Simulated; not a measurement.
## The vacancy V_N in AlN (F-43m) at charge +2

Wanted: the geometry of V_N at charge +2 in AlN (F-43m), and the states that it brings. We take a cell of 64 host atoms with 1 N taken out.

Method: plane-wave PAW DFT, r2SCAN; relaxation and single points of a defect supercell at fixed charge in a uniform background.

## 1. Set-up

The cell holds 63 atoms: 32 Al and 31 N. Its edges and angles: a = 8.739 Å, b = 8.739 Å, c = 8.739 Å, α = 90.0°, β = 90.0°, γ = 90.0°. It derives from AlN (space group F-43m). Nearest the centre at fractional (0.375, 0.375, 0.375): Al11 at 1.89 Å, Al18 at 1.89 Å, Al56 at 1.89 Å, Al33 at 1.89 Å, N30 at 3.09 Å, N22 at 3.09 Å, N5 at 3.09 Å, N6 at 3.09 Å. The cell carries charge +2.

Structure file:

```xyz
63
Lattice="8.7389 0.0000 0.0000 0.0000 0.0000 -8.7389 0.0000 8.7389 0.0000" Properties=species:S:1:pos:R:3 pbc="T T T"
Al    0.0000    0.0000    0.0000
Al    0.0000    2.1847   -2.1847
Al    2.1847    2.1847    0.0000
Al    2.1847    0.0000   -2.1847
N     1.0924    3.2771   -1.0924
N     1.0924    1.0924   -3.2771
N     3.2771    1.0924   -1.0924
Al    0.0000    4.3695    0.0000
Al    0.0000    6.5542   -2.1847
Al    2.1847    6.5542    0.0000
Al    2.1847    4.3695   -2.1847
N     1.0924    7.6466   -1.0924
N     1.0924    5.4618   -3.2771
N     3.2771    5.4618   -1.0924
N     3.2771    7.6466   -3.2771
Al    0.0000    0.0000   -4.3695
Al    0.0000    2.1847   -6.5542
Al    2.1847    2.1847   -4.3695
Al    2.1847    0.0000   -6.5542
N     1.0924    3.2771   -5.4618
N     1.0924    1.0924   -7.6466
N     3.2771    1.0924   -5.4618
N     3.2771    3.2771   -7.6466
Al    0.0000    4.3695   -4.3695
Al    0.0000    6.5542   -6.5542
Al    2.1847    6.5542   -4.3695
Al    2.1847    4.3695   -6.5542
N     1.0924    7.6466   -5.4618
N     1.0924    5.4618   -7.6466
N     3.2771    5.4618   -5.4618
N     3.2771    7.6466   -7.6466
Al    4.3695    0.0000    0.0000
Al    4.3695    2.1847   -2.1847
Al    6.5542    2.1847    0.0000
Al    6.5542    0.0000   -2.1847
N     5.4618    3.2771   -1.0924
N     5.4618    1.0924   -3.2771
N     7.6466    1.0924   -1.0924
N     7.6466    3.2771   -3.2771
Al    4.3695    4.3695    0.0000
Al    4.3695    6.5542   -2.1847
Al    6.5542    6.5542    0.0000
Al    6.5542    4.3695   -2.1847
N     5.4618    7.6466   -1.0924
N     5.4618    5.4618   -3.2771
N     7.6466    5.4618   -1.0924
N     7.6466    7.6466   -3.2771
Al    4.3695    0.0000   -4.3695
Al    4.3695    2.1847   -6.5542
Al    6.5542    2.1847   -4.3695
Al    6.5542    0.0000   -6.5542
N     5.4618    3.2771   -5.4618
N     5.4618    1.0924   -7.6466
N     7.6466    1.0924   -5.4618
N     7.6466    3.2771   -7.6466
Al    4.3695    4.3695   -4.3695
Al    4.3695    6.5542   -6.5542
Al    6.5542    6.5542   -4.3695
Al    6.5542    4.3695   -6.5542
N     5.4618    7.6466   -5.4618
N     5.4618    5.4618   -7.6466
N     7.6466    5.4618   -5.4618
N     7.6466    7.6466   -7.6466
```

Screening for the image-charge correction: ε∞ = 4.64, ε0 = 8.51, computed on the host (DFPT, PBEsol, on the r2SCAN cell), and a cell off the functional's own equilibrium shifts the ionic part.

The cell's shortest repeat is 8.7 Å.

The total moment is held at 1 μB.

## 2. Relaxing the atoms, r2SCAN

Random displacements of about 0.05 Å break the site symmetry at the start, so that the relaxation can reach a distorted minimum if there is one. Forces are taken at one point at (¼, ¼, ¼). The cell holds 2 electrons fewer than the neutral one, with a uniform background that keeps it neutral on the whole. The electron count is odd, so at least one spin is unpaired; this run locks the moment at 1 μB.

Contents of qp2_M1.relax/input.yaml:

```yaml
crystal:
  lattice:
    - [8.73891982, 0.0, 0.0]
    - [0.0, 0.0, -8.73891982]
    - [0.0, 8.73891982, 0.0]
  atoms:
    - { symbol: Al, position: [0.0, 0.0, 0.0] }
    - { symbol: Al, position: [0.0, 0.25, 0.25] }
    - { symbol: Al, position: [0.25, 0.0, 0.25] }
    - { symbol: Al, position: [0.25, 0.25, 0.0] }
    - { symbol: "N", position: [0.125, 0.125, 0.375] }
    - { symbol: "N", position: [0.125, 0.375, 0.125] }
    - { symbol: "N", position: [0.375, 0.125, 0.125] }
    - { symbol: Al, position: [0.0, 0.0, 0.5] }
    - { symbol: Al, position: [0.0, 0.25, 0.75] }
    - { symbol: Al, position: [0.25, 0.0, 0.75] }
    - { symbol: Al, position: [0.25, 0.25, 0.5] }
    - { symbol: "N", position: [0.125, 0.125, 0.875] }
    - { symbol: "N", position: [0.125, 0.375, 0.625] }
    - { symbol: "N", position: [0.375, 0.125, 0.625] }
    - { symbol: "N", position: [0.375, 0.375, 0.875] }
    - { symbol: Al, position: [0.0, 0.5, 0.0] }
    - { symbol: Al, position: [0.0, 0.75, 0.25] }
    - { symbol: Al, position: [0.25, 0.5, 0.25] }
    - { symbol: Al, position: [0.25, 0.75, 0.0] }
    - { symbol: "N", position: [0.125, 0.625, 0.375] }
    - { symbol: "N", position: [0.125, 0.875, 0.125] }
    - { symbol: "N", position: [0.375, 0.625, 0.125] }
    - { symbol: "N", position: [0.375, 0.875, 0.375] }
    - { symbol: Al, position: [0.0, 0.5, 0.5] }
    - { symbol: Al, position: [0.0, 0.75, 0.75] }
    - { symbol: Al, position: [0.25, 0.5, 0.75] }
    - { symbol: Al, position: [0.25, 0.75, 0.5] }
    - { symbol: "N", position: [0.125, 0.625, 0.875] }
    - { symbol: "N", position: [0.125, 0.875, 0.625] }
    - { symbol: "N", position: [0.375, 0.625, 0.625] }
    - { symbol: "N", position: [0.375, 0.875, 0.875] }
    - { symbol: Al, position: [0.5, 0.0, 0.0] }
    - { symbol: Al, position: [0.5, 0.25, 0.25] }
    - { symbol: Al, position: [0.75, 0.0, 0.25] }
    - { symbol: Al, position: [0.75, 0.25, 0.0] }
    - { symbol: "N", position: [0.625, 0.125, 0.375] }
    - { symbol: "N", position: [0.625, 0.375, 0.125] }
    - { symbol: "N", position: [0.875, 0.125, 0.125] }
    - { symbol: "N", position: [0.875, 0.375, 0.375] }
    - { symbol: Al, position: [0.5, 0.0, 0.5] }
    - { symbol: Al, position: [0.5, 0.25, 0.75] }
    - { symbol: Al, position: [0.75, 0.0, 0.75] }
    - { symbol: Al, position: [0.75, 0.25, 0.5] }
    - { symbol: "N", position: [0.625, 0.125, 0.875] }
    - { symbol: "N", position: [0.625, 0.375, 0.625] }
    - { symbol: "N", position: [0.875, 0.125, 0.625] }
    - { symbol: "N", position: [0.875, 0.375, 0.875] }
    - { symbol: Al, position: [0.5, 0.5, 0.0] }
    - { symbol: Al, position: [0.5, 0.75, 0.25] }
    - { symbol: Al, position: [0.75, 0.5, 0.25] }
    - { symbol: Al, position: [0.75, 0.75, 0.0] }
    - { symbol: "N", position: [0.625, 0.625, 0.375] }
    - { symbol: "N", position: [0.625, 0.875, 0.125] }
    - { symbol: "N", position: [0.875, 0.625, 0.125] }
    - { symbol: "N", position: [0.875, 0.875, 0.375] }
    - { symbol: Al, position: [0.5, 0.5, 0.5] }
    - { symbol: Al, position: [0.5, 0.75, 0.75] }
    - { symbol: Al, position: [0.75, 0.5, 0.75] }
    - { symbol: Al, position: [0.75, 0.75, 0.5] }
    - { symbol: "N", position: [0.625, 0.625, 0.875] }
    - { symbol: "N", position: [0.625, 0.875, 0.625] }
    - { symbol: "N", position: [0.875, 0.625, 0.625] }
    - { symbol: "N", position: [0.875, 0.875, 0.875] }
  host:
    repeats: [2, 2, 2]
    atoms:
      - { symbol: Al, position: [0.0, 0.0, 0.0] }
      - { symbol: Al, position: [0.0, 0.5, 0.5] }
      # ... 6 more atoms of the perfect host
total_charge: 2
basis:
  ecutwfc: 500
  xc_grid: 2
hamiltonian:
  xc: r2scan
  pseudopotentials: { kind: paw, paw: { folder: soft_1 } }
kpoints:
  mp_grid: { grid: [1, 1, 1], shift: [0.25, 0.25, 0.25] }
magnetization:
  spin_polarized: true
  initial_magnetization: 1
  spin_locking: { lock_magnetization: hard }
scf:
  occupations: { method: fixed }
  max_iter: 80
output:
  forces: true
  charged_corrections:
    epsilon: 4.64
    static_epsilon: 8.51
    defect_position: [0.375, 0.375, 0.375]
relax:
  f_tol: 0.02
  max_steps: 80
  random_displacement: { amplitude: 0.05, seed: 5785 }
checkpoint:
  write: "../qp2_M1.relax.run"
  compress: false
  write_wavefunctions: true
  write_every: 100000
```

On the command line:

```
$ dft run input.yaml --threads 4 --pin off --max-ram 7536MiB --backend cpu --events-out ev --progress --plain --runs-dir out
```

Numbers of over 12 decimals in the logs are rounded to 6 here.

Output:

```text
[... repeated set-up lines and file paths are left out, and long positions are rounded to six places ...]
Warning: This run holds its total moment fixed (magnetization.spin_locking.lock_magnetization: hard) and mixes its density by anderson or broyden (scf.mixing.algorithm, typed or taken by auto). [...]
Engine: dft, aarch64-unknown-linux-gnu
Pseudopotentials: kind: paw
Pseudopotential: Al, paw, valence charge 3, recommended cutoff 500 eV (meta_gga), soft_1/Al.paw
Pseudopotential: N, paw, valence charge 5, recommended cutoff 500 eV (meta_gga), soft_1/N.paw
Functional definition: r2SCAN
  parameter k0 = 0.174
  parameter k1 = 0.065
  parameter a1 = 4.9479
  exchange = r2scan_x(k0 = k0, k1 = k1, a1 = a1)
  correlation = r2scan_c
Crystal: 63 atoms, lattice volume = 667.380 Å³
Basis set: ecut = 500 eV, 16879 PW (Γ), exchange–correlation on 128×128×128 points (8 copies of the dense FFT grid, shifted against one another)
Bands: 188, of which v1, the nominal top of the filled ones, is band 125 counted from 1 (124 counted from 0)
Symmetry: 1 space group operations
k-points: 1
Non-local potential: Al, projectors of the file, l = 0: 2, l = 1: 2, l = 2: 1
Non-local potential: N, projectors of the file, l = 0: 2, l = 1: 2, l = 2: 1
PAW form: soft (Blöchl's): semilocal exchange-correlation on the pseudo side does not see the compensation charge
PAW frozen core: Al, regenerated for the run's functional (the file was generated under x = pbe(κ = 0.804, μ = 0.219515), c = pbe(β = 0.066725))
PAW frozen core: N, regenerated for the run's functional (the file was generated under x = pbe(κ = 0.804, μ = 0.219515), c = pbe(β = 0.066725))
PAW one-centre angular grid: Al, 302 points (default); XC on 160 Gauss nodes
PAW one-centre angular grid: N, 302 points (default); XC on 160 Gauss nodes
Initial density: superposition of atomic densities (chi_scale 0.1, normalization cell, long waves kept (reshape's long-wave potential 0.19 eV rms))
Starting moments: Σ|m| = 1 μB on 63 of 63 sites
Initial wavefunctions: pseudopotential atomic-orbital guess
Functional: x = r2scan, c = r2scan; τ floored in thin density (d = 2e-4 eV/Å³)
SCF iter   1: F=—  HF=-29373.805521 eV  |F-HF|=—  |Δ(HF+E_count)|=         —  Δρ=7.14e-2 (↑7.05e-2 ↓7.14e-2)  dr2=1.73e2  dr2_τ=4.50e0  dr2_m=6.12e-2  M=1.000 μB ∫|m|=1.009 μB  β_m=1.20  ethr=3.10e-3  ⟨swp⟩=5.0  Hψ=1194  notcnv=0  defer=118
preconditioner: auto → Resta (q_TF=auto, 2.315 Å⁻¹)  ε∞=3.2  [insulator: Δε(μ)=2.261 eV  Ē_g=15.209 eV  n_scr=146 (ndim 8)  ℏωp=22.7 eV  f_vac=0.000  ε∞_Penn≈3.2]
spin=Collinear: Resta preconditioning applied to the charge; magnetization (m = ρ↑ − ρ↓) channel mixes plain (no charge-response kernel on spin).
SCF iter   2: F=—  HF=-29338.912066 eV  |F-HF|=—  |Δ(HF+E_count)|=    3.49e1  Δρ=3.55e-2 (↑3.55e-2 ↓3.51e-2)  dr2=4.40e1  dr2_τ=3.90e-1  dr2_m=1.87e-3  M=1.000 μB ∫|m|=1.080 μB  β_m=1.20  ethr=3.10e-3  ⟨swp⟩=3.0  Hψ=660  notcnv=0  defer=121  κ⁻¹=1.0e0(r=1)
SCF iter   3: F=—  HF=-29333.385241 eV  |F-HF|=—  |Δ(HF+E_count)|=    5.53e0  Δρ=1.77e-2 (↑1.77e-2 ↓1.77e-2)  dr2=5.04e0  dr2_τ=5.48e-2  dr2_m=2.33e-3  M=1.000 μB ∫|m|=1.139 μB  β_m=1.20  ethr=3.10e-3  ⟨swp⟩=3.0  Hψ=592  notcnv=0  defer=121  κ⁻¹=5.7e-2(r=2)
SCF iter   4: F=—  HF=-29333.895253 eV  |F-HF|=—  |Δ(HF+E_count)|=   5.10e-1  Δρ=1.20e-2 (↑1.19e-2 ↓1.20e-2)  dr2=2.00e0  dr2_τ=2.74e-2  dr2_m=4.97e-4  M=1.000 μB ∫|m|=1.158 μB  β_m=1.20  ethr=2.03e-3  ⟨swp⟩=2.0  Hψ=397  notcnv=0  defer=121  κ⁻¹=5.1e-3(r=3)
SCF iter   5: F=—  HF=-29334.124455 eV  |F-HF|=—  |Δ(HF+E_count)|=   2.29e-1  Δρ=4.82e-3 (↑1.39e-3 ↓4.82e-3)  dr2=5.24e-1  dr2_τ=2.23e-3  dr2_m=2.80e-2  M=1.000 μB ∫|m|=1.216 μB  β_m=1.20  ethr=8.02e-4  ⟨swp⟩=2.5  Hψ=454  notcnv=0  defer=122  κ⁻¹=4.8e-4(r=4)
SCF iter   6: F=—  HF=-29334.093359 eV  |F-HF|=—  |Δ(HF+E_count)|=   3.11e-2  Δρ=2.08e-3 (↑1.49e-3 ↓2.08e-3)  dr2=7.60e-2  dr2_τ=1.01e-3  dr2_m=4.34e-3  M=1.000 μB ∫|m|=1.217 μB  β_m=1.20  ethr=2.10e-4  ⟨swp⟩=2.0  Hψ=359  notcnv=0  defer=123  κ⁻¹=8.4e-5(r=5)
SCF iter   7: F=—  HF=-29334.097246 eV  |F-HF|=—  |Δ(HF+E_count)|=   3.89e-3  Δρ=1.65e-3 (↑1.02e-3 ↓1.65e-3)  dr2=4.66e-2  dr2_τ=4.17e-4  dr2_m=2.72e-3  M=1.000 μB ∫|m|=1.194 μB  β_m=1.20  ethr=3.05e-5  ⟨swp⟩=3.0  Hψ=522  notcnv=0  defer=123  κ⁻¹=7.2e-5(r=6)
SCF iter   8: F=—  HF=-29334.098716 eV  |F-HF|=—  |Δ(HF+E_count)|=   1.47e-3  Δρ=1.53e-3 (↑5.09e-4 ↓1.53e-3)  dr2=4.69e-2  dr2_τ=2.73e-4  dr2_m=3.06e-3  M=1.000 μB ∫|m|=1.193 μB  β_m=1.20  ethr=1.87e-5  ⟨swp⟩=2.5  Hψ=455  notcnv=0  defer=123  κ⁻¹=2.4e-5(r=7)
SCF iter   9: F=—  HF=-29334.096967 eV  |F-HF|=—  |Δ(HF+E_count)|=   1.75e-3  Δρ=1.82e-3 (↑2.39e-4 ↓1.82e-3)  dr2=6.63e-2  dr2_τ=3.13e-4  dr2_m=4.99e-3  M=1.000 μB ∫|m|=1.213 μB  β_m=1.20  ethr=1.87e-5  ⟨swp⟩=2.0  Hψ=453  notcnv=0  defer=123  κ⁻¹=8.1e-6(r=8)
SCF iter  10: F=—  HF=-29334.092256 eV  |F-HF|=—  |Δ(HF+E_count)|=   4.71e-3  Δρ=2.13e-3 (↑1.57e-4 ↓2.13e-3)  dr2=8.78e-2  dr2_τ=4.14e-4  dr2_m=7.04e-3  M=1.000 μB ∫|m|=1.235 μB  β_m=1.20  ethr=1.87e-5  ⟨swp⟩=2.0  Hψ=453  notcnv=0  defer=123  κ⁻¹=2.1e-6(r=8)
[...]
relax step   7: F+E_penalty+E_count = -29337.14764264 eV  Δ(F+E_penalty+E_count) = -2.533e-4 eV  max|allowed force component| = 9.457e-3 eV/Å  Δτ_max = 0.0012 Å  (6 SCF iters, accepted)
NSCF: frozen V_eff on 1 k-points
the band table was solved once a step of the walk had ended and its energy, with any forces and stress, was formed, with the checks that follow a solve (2116 applications of the Hamiltonian). They found nothing against the state; [...]
iter 1 solved again at ethr=4.76e-12 eV; its pass at ethr=3.10e-3 eV (dr2=1.19e-8 eV) is discarded
SCF iter   1: F=—  HF=-29337.147643 eV  |F-HF|=—  |Δ(HF+E_count)|=         —  Δρ=8.23e-7 (↑8.23e-7 ↓8.00e-7)  dr2=1.17e-8  dr2_τ=1.38e-10  dr2_m=2.40e-10  M=1.000 μB ∫|m|=1.108 μB  β_m=1.20  ethr=4.76e-12  ⟨swp⟩=1.0  Hψ=1050  notcnv=0
SCF iter   2: F=-29337.147643 eV  HF=-29337.147643 eV  |F-HF|=6.66e-9  |Δ(HF+E_count)|=   6.34e-9  Δρ=6.01e-7 (↑6.01e-7 ↓5.97e-7)  dr2=6.78e-9  dr2_τ=6.40e-11  dr2_m=1.05e-11  M=1.000 μB ∫|m|=1.108 μB  ethr=4.70e-12  ⟨swp⟩=2.0  Hψ=633  notcnv=0
SCF 8 converged in 2 iterations: F = -29337.147643 eV  dr2 = 6.78e-9
NSCF: frozen V_eff on 1 k-points
the band table was solved once a step of the walk had ended and its energy, with any forces and stress, was formed, with the checks that follow a solve (1521 applications of the Hamiltonian). They found nothing against the state; [...]
SCF converged after 2 iterations
Stability not checked: this state was not tested for a lower state beside it, because the mixer in use, unlike msr1, does not test its closes by its own steps (another_mixer; see scf.mixing.algorithm and scf.lower_state_search)
Magnetization: 1.0000 μB (125.0000 up, 124.0000 down)
Absolute magnetization: 1.1118 μB (∫|ρ↑−ρ↓|, with the PAW one-centre terms)
Spin contamination: 0.0039 ħ² per cell (⟨S²⟩ above its minimum at these occupations)
Per-site moments (μB) at R_I (Å): [(5.110013492256153e-5, 0.779626), (-0.000104966, 0.776744), (-0.000105223, 0.776836), [... 60 left out ...]
Free energy (F): -29337.147643 eV
Harris-Foulkes:  -29337.147643 eV  (|F-HF|=6.66e-9)
Internal energy: -29337.147643 eV  (E = F + TS)
E sigma→0 (E₀):  -29337.147643 eV
Fermi energy:    7.198050 (↑ 7.198050, ↓ 6.453364) eV
--- Per-component energies (eV) ---
  E_band       = 324.559576
  E_kinetic    = 4884.007401
  E_local      = -6862.239540  (includes V_loc(G=0)·N_el)
  E_nonlocal   = 1359.682796
  E_hartree    = 2584.428580
  E_xc         = -2999.483138
  E_vxc        = -3656.503304  (∫ρ·V_xc dr)
  E_paw        = -19227.670181  (= ΣΔE_a)
  E_vpaw       = -764.079193  (= ΣTr[D̂ρ^β])
  E_aug_tail   = -0.000258  (compensation charges beyond the density's cutoff)
  E_vtau       = 194.834258  (kinetic-family band-sum trace: ∫τ·v_τ [+ j·A + Jᵃ·Aᵃ] dr)
  E_ewald      = -9073.033334
  E_core_change = -2.839968  (= ΣΔE_core)
  E_smearing   = -0.000000  (= −TS)
  E_closure    = -0.000000  (closes the sum)
  E_deformation_potential = 34.067433  (in the stress; not in F)
  Σ components = -29337.147643   (vs F -29337.147643, Δ=0.00e0)
--- Forces (eV/Å), atoms counted from 1 ---
  atom   1  Al     0.00007229    -0.00863532     0.00258966
  atom   2  Al    -0.00020177    -0.00851187     0.00160177
  [... 2 atoms left out ...]
  atom   5  N      0.00057704     0.00646108    -0.00249946
  atom   6  N      0.00091617     0.00873917    -0.00266367
  [... 4 atoms left out ...]
  atom  11  Al    -0.00111927    -0.00406233     0.00225236
  [... 1 atom left out ...]
  atom  13  N      0.00014414     0.00706850    -0.00207127
  atom  14  N      0.00116333     0.00671683    -0.00106068
  [... 3 atoms left out ...]
  atom  18  Al     0.00084879    -0.00471762     0.00244854
  [... 3 atoms left out ...]
  atom  22  N     -0.00021196     0.00601722    -0.00215931
  [... 7 atoms left out ...]
  atom  30  N     -0.00086473     0.00539870    -0.00074785
  [... 2 atoms left out ...]
  atom  33  Al    -0.00057327    -0.00370311    -0.00079396
  [... 22 atoms left out ...]
  atom  56  Al     0.00243517    -0.00314741    -0.00061213
  [... 7 atoms left out ...]
  max |Σ_I F_I| component: 1.49e-2 eV/Å
--- Charged-cell corrections in eV (Makov–Payne, q = +2.000 e, ε = 8.510) ---
  F (periodic)     = -29337.147643  (uncorrected; the corrections below are reported, never added to it)
  E_corr1          = +1.098751  (monopole, q²α_M/2εL)
  F Makov-Payne    = -29336.048891  (F + E_corr1; no measured alignment; for a localised charge, not one spread in a band: unchecked)
  no potential alignment in this run, which stands beside a crystal: run the host's input off dft write-host-input, and read the two finished runs by dft place-levels (neither reads a slab, a wire or a sheet, whose cell leaves a vacuum)
--- Band table (eV) ---
  k-point 0 ↑: bands = ["-8.9150", "-8.4088", "-8.4087", "-8.3044", [... 180 left out ...] "18.1585", "18.1585", "18.1811", "18.5087"]
  k-point 0 ↓: bands = ["-8.8985", "-8.3923", "-8.3922", "-8.2821", [... 180 left out ...] "18.1884", "18.1884", "18.2237", "18.5361"]
--- Relaxed structure (7 steps of the walk, 7 accepted, 0 SCFs on fresh bases) ---
  F+E_penalty+E_count = -29337.14764264 eV   max|allowed force component| = 9.457e-3 eV/Å
  atoms:
    - { symbol: Al, position: [-0.000761, -0.000163, -3.6641907608655004e-5] }
    - { symbol: Al, position: [-0.001930, 0.250190, 0.250324] }
    [... 2 atoms left out ...]
    - { symbol: N, position: [0.124391, 0.124970, 0.374212] }
    - { symbol: N, position: [0.124383, 0.374122, 0.125047] }
    [... 4 atoms left out ...]
    - { symbol: Al, position: [0.234799, 0.235394, 0.514913] }
    [... 1 atom left out ...]
    - { symbol: N, position: [0.124408, 0.375880, 0.625111] }
    - { symbol: N, position: [0.375295, 0.124999, 0.625114] }
    [... 3 atoms left out ...]
    - { symbol: Al, position: [0.234801, 0.514796, 0.235511] }
    [... 3 atoms left out ...]
    - { symbol: N, position: [0.375298, 0.625029, 0.125081] }
    [... 7 atoms left out ...]
    - { symbol: N, position: [0.373692, 0.624984, 0.625071] }
    [... 2 atoms left out ...]
    - { symbol: Al, position: [0.514197, 0.235399, 0.235513] }
    [... 22 atoms left out ...]
    - { symbol: Al, position: [0.514552, 0.515157, 0.515264] }
    [... 7 atoms left out ...]
```

Elapsed: 2.5 min, on 4 threads of Arm Neoverse V2, shared host; peak memory 2.1 GiB; 9.9 min of CPU time.

Relaxation path:

| step | energy less that of the first step (eV) | largest force component (eV/Å) |
| --- | --- | --- |
| 1 | 0.0000 | 1.5827 |
| 2 | -2.1083 | 1.2154 |
| 3 | -2.7889 | 0.7704 |
| 4 | -3.0088 | 0.1058 |
| 5 | -3.0164 | 0.0313 |
| 6 | -3.0166 | 0.0215 |
| 7 | -3.0168 | 0.0095 |

The atoms that moved most (Å, from the sites as typed, ahead of the random displacement, the mean shift of all atoms taken out):

| atom | dx | dy | dz | length |
| --- | --- | --- | --- | --- |
| Al56 | 0.132 | 0.132 | -0.132 | 0.228 |
| Al11 | -0.128 | 0.129 | 0.128 | 0.223 |
| Al18 | -0.128 | -0.128 | -0.129 | 0.222 |
| Al33 | 0.129 | -0.128 | 0.128 | 0.222 |
| Al57 | 0.011 | 0.017 | -0.017 | 0.027 |
| Al58 | 0.017 | 0.017 | -0.011 | 0.027 |
| Al59 | 0.017 | 0.011 | -0.017 | 0.027 |
| Al9 | -0.016 | 0.017 | 0.010 | 0.025 |

The largest force component ends at 0.0095 eV/Å, within the tolerance of 0.02 eV/Å. The energy fell by 3.02 eV, counted from the randomly displaced start.

The atoms nearest to the centre after the run:

| atom | distance (Å) |
| --- | --- |
| Al33 | 2.110 |
| Al18 | 2.116 |
| Al11 | 2.118 |
| Al56 | 2.119 |
| N52 | 3.086 |
| N37 | 3.086 |
| N45 | 3.086 |
| N36 | 3.086 |
| N22 | 3.089 |
| N7 | 3.090 |
| N30 | 3.090 |
| N14 | 3.090 |
| N6 | 3.093 |
| N20 | 3.094 |
| N5 | 3.094 |
| N13 | 3.094 |

[end of part 1 of 2]

[Logs are printed without paths, hosts, clocks, repeated set-up lines and the standing remarks that a program may print on its own settings, such as how far it seeks lower states.]

[Hosts, paths, dates, database ids (printed as entryN), source tags and the programs' standing remarks are cut or masked in the printed files.]

[A defect's name tells the site on which it was built; relaxed atoms can leave that site.]

[For some hosts the program warned that the k-mesh of the response run may be too coarse for force constants and the static dielectric constant; such warnings are not shown here.]
